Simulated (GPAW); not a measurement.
Consider Li2O (Fm-3m).

```
O Li
1.0
     0.00000    2.30500    2.30500
     2.30500    0.00000    2.30500
     2.30500    2.30500    0.00000
O Li
1 2
Direct
  0.00000 0.00000 0.00000
  0.75000 0.75000 0.75000
  0.25000 0.25000 0.25000
```

Absorber: atom 2, with 4 O at 2.00 Å (tetrahedral, site symmetry -43m). Method: GPAW, PBE, full core hole (charged cell), 18-atom cell with 5.6 Å between holes, 4×4×4 k points, dipole transitions, Gaussian full width 0.9 eV up to 4 eV, rising linearly to 3.5 eV at 25 eV.

Predict the near-edge structure at the Li K edge.

Main maxima up to 24 eV above the zero (height): 1.8 eV (2.17), 5.2 eV (3.53), 12.6 eV (0.85) and 17.2 eV (1.03). A K edge sees empty p states on the absorber. The total-energy difference plus the lowest empty eigenvalue puts the zero at 59.90 eV. One term is added: -3.34 eV, since the hole is spin-paired here and a spin-polarised one costs that much less in the free atom (computed apart). The photon energy is then 56.56 eV. The tabulated edge of the element is 54.7 eV. The functional and the charged cell's background leave an error of a few eV in such absolute values.

The Li K spectrum (energy from the lowest empty level; intensity scaled to a mean of 1 over the first 20 eV):

| E (eV) | intensity |
| --- | --- |
| -2.0 | 0.00 |
| -1.5 | 0.00 |
| -1.0 | 0.00 |
| -0.5 | 0.02 |
| 0.0 | 0.16 |
| 0.5 | 0.62 |
| 1.0 | 1.20 |
| 1.5 | 1.92 |
| 2.0 | 2.08 |
| 2.5 | 1.17 |
| 3.0 | 0.58 |
| 3.5 | 0.45 |
| 4.0 | 0.61 |
| 4.5 | 2.00 |
| 5.0 | 3.42 |
| 5.5 | 3.26 |
| 6.0 | 2.22 |
| 6.5 | 1.38 |
| 7.0 | 1.11 |
| 7.5 | 0.86 |
| 8.0 | 0.58 |
| 8.5 | 0.43 |
| 9.0 | 0.36 |
| 9.5 | 0.31 |
| 10.0 | 0.31 |
| 10.5 | 0.37 |
| 11.0 | 0.49 |
| 11.5 | 0.64 |
| 12.0 | 0.78 |
| 12.5 | 0.85 |
| 13.0 | 0.83 |
| 13.5 | 0.77 |
| 14.0 | 0.69 |
| 14.5 | 0.64 |
| 15.0 | 0.65 |
| 15.5 | 0.71 |
| 16.0 | 0.83 |
| 16.5 | 0.95 |
| 17.0 | 1.02 |
| 17.5 | 1.03 |
| 18.0 | 0.97 |
| 18.5 | 0.88 |
| 19.0 | 0.79 |
| 19.5 | 0.70 |
| 20.0 | 0.61 |
| 20.5 | 0.53 |
| 21.0 | 0.46 |
| 21.5 | 0.39 |
| 22.0 | 0.34 |
| 22.5 | 0.30 |
| 23.0 | 0.28 |
| 23.5 | 0.27 |
| 24.0 | 0.26 |
| 24.5 | 0.27 |
| 25.0 | 0.27 |
| 25.5 | 0.27 |
| 26.0 | 0.27 |
| 26.5 | 0.26 |
| 27.0 | 0.24 |
| 27.5 | 0.23 |
| 28.0 | 0.22 |
| 28.5 | 0.22 |
| 29.0 | 0.22 |
| 29.5 | 0.22 |
| 30.0 | 0.23 |

The holes are only 5.6 Å apart, so the shape is probably not converged with cell size; no larger cell was run here. The mesh is coarse (0.34 Å⁻¹ between points), so small maxima may be mesh ripples. The structure is a published determination, not relaxed.

Run times and hardware (GPAW, PBE, Li2O, cutoff 500 eV), all on 2 MPI ranks of Arm Neoverse V2, shared host:

| run | atoms | k-mesh | spectrum's k-mesh | empty bands | core hole | wall time |
| --- | --- | --- | --- | --- | --- | --- |
| SCF | 3 | 9×9×9 | – | – | – | 4.7 s |
| core-level spectrum | 18 | 3×3×3 | 4×4×4 | 90 | FCH | 2 min |

[Banner, clock and machine lines of the logs are left out without a mark of their own.]

[Logs are printed without paths, hosts, clocks, repeated set-up lines and the standing remarks that a program may print on its own settings, such as how far it seeks lower states.]

[Hosts, paths, dates, database ids (printed as entryN), source tags and the programs' standing remarks are cut or masked in the printed files.]

[Lists of maxima count a maximum above −3 eV only where it reaches 4 % of the highest in the window and stands out from its surroundings by 2 % of it (1.5 % where it reaches 55 %); shoulders and weaker maxima are passed over, and of the rest the first, up to two pre-edge ones and the few strongest are named.]
